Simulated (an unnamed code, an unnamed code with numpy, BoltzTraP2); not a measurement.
# CuI: |S| of holes against n = N_ionised, fitted and tested on a withheld row

System: CuI, 2 Cu and 2 I in the cell, space group P6_3mc. Cell as run: a = 4.131, b = 4.131, c = 6.812 Å, angles 90.0, 90.0, 120.0°, 4 atoms. From the study “CuI: polar coupling, polarons and model mobilities”.

Method: DFT LDA, scalar-relativistic, plane waves, PAW (unnamed code). Settings shared by all rows: cutoff 420 eV. The relaxation-time mobilities include in-scattering, computed again from the inputs after a first pass without it. The continuum model cannot tell whether a carrier traps itself on a few atoms, as holes do in many halides and oxides. Two models stand side by side: the polaron model dresses the carrier and counts polar modes alone, while the relaxation-time model keeps the bare mass and adds acoustic and impurity scattering, so their mobilities need not agree. Hellwarth's formula also reads low where kT is well under the phonon energy, by about 3kT/2ħω. These are closed-form models on parabolic, isotropic bands, good for trends.

Parabolic valleys; elastic rates added, polar scattering with in-scattering (Rode's ladder).

Results; the value marked ? is withheld:

| n = N_ionised (cm⁻³) | \|S\| of holes (μV/K) |
| --- | --- |
| 1.000e15 | 1127 |
| 1.000e16 | 931 |
| 1.000e17 | ? |
| 1.000e18 | 567 |
| 1.000e19 | 379 |
| 1.000e20 | 175 |

What |S| of holes should the row at n = N_ionised = 1.000e17 cm⁻³ hold? Fit a suitable law to the other rows.

**Law.** For a non-degenerate semiconductor the Seebeck coefficient moves by (k/e) ln 10 = 198 μV/K for each decade of carriers, a straight line in log10 n. Only rows with |S| over 200 μV/K (a picked bound, near the onset of degeneracy) and past any maximum of |S| are used. In symbols, S = c0 + c1 log10 n, with |S| of holes in μV/K.

**Fit.** Least squares on 4 rows: the means are 17 for log10 n and 751 for the value; the sums about the means are Sxx = 10 and Sxy = -1860. So c1 = Sxy/Sxx = -186 and c0 = 751 − c1 × 17 = 3913.

| n = N_ionised (cm⁻³) | log10 n | computed | fit | computed − fit |
| --- | --- | --- | --- | --- |
| 1.000e15 | 15 | 1127 | 1123.0 | 4.0 |
| 1.000e16 | 16 | 931 | 937.0 | -6.0 |
| 1.000e18 | 18 | 567 | 565.0 | 2.0 |
| 1.000e19 | 19 | 379 | 379.0 | 0.0 |

The slope is -186 μV/K a decade, 94 % of the non-degenerate 198.

**Prediction.** At n = N_ionised = 1.000e17 cm⁻³, log10 n = 17, so the law predicts 751.0 μV/K. The computed value is 743 μV/K, 8.0 below the prediction (1.1 % of it). The row lies between fitted rows, so this is an interpolation. The miss is 2.1 times the rms residual of the fit, 3.7.

Wall times in the study that this comes from, which may hold more runs than are used here (LDA, CuI, 4 atoms), all on 2 threads of Intel Xeon Platinum 8488C (Sapphire Rapids), shared host:

| program | run | k-mesh | cutoff | dense mesh | runs | wall time |
| --- | --- | --- | --- | --- | --- | --- |
| unnamed code | SCF | 6×6×4 | 420 eV | – | 3 | 2.5 to 4 s each |
| unnamed code | cell relaxation | 9×9×4 | 420 eV | – | 3 | 12 to 37 s each |
| unnamed code | SCF, dense-mesh levels and bands, from a saved state | 9×9×4 | 420 eV | 18×18×10 | 1 | 34 s |
| unnamed code | SCF and states at listed k-points, from a saved state | 9×9×4 | 420 eV | – | 3 | 6.6 to 20 s each |
| BoltzTraP2 | BoltzTraP2 interpolation and integration | – | – | 18×18×10 | 1 | 4.1 s |
| unnamed code | relaxation of atoms and states at listed k-points | 6×6×4 | 420 eV | – | 6 | 6.5 to 16 s each |
| unnamed code | DFPT phonons | 9×9×4 | 420 eV | – | 1 | 4 min |

[Hosts, paths, dates, database ids (printed as entryN), source tags and the programs' standing remarks are cut or masked in the printed files.]
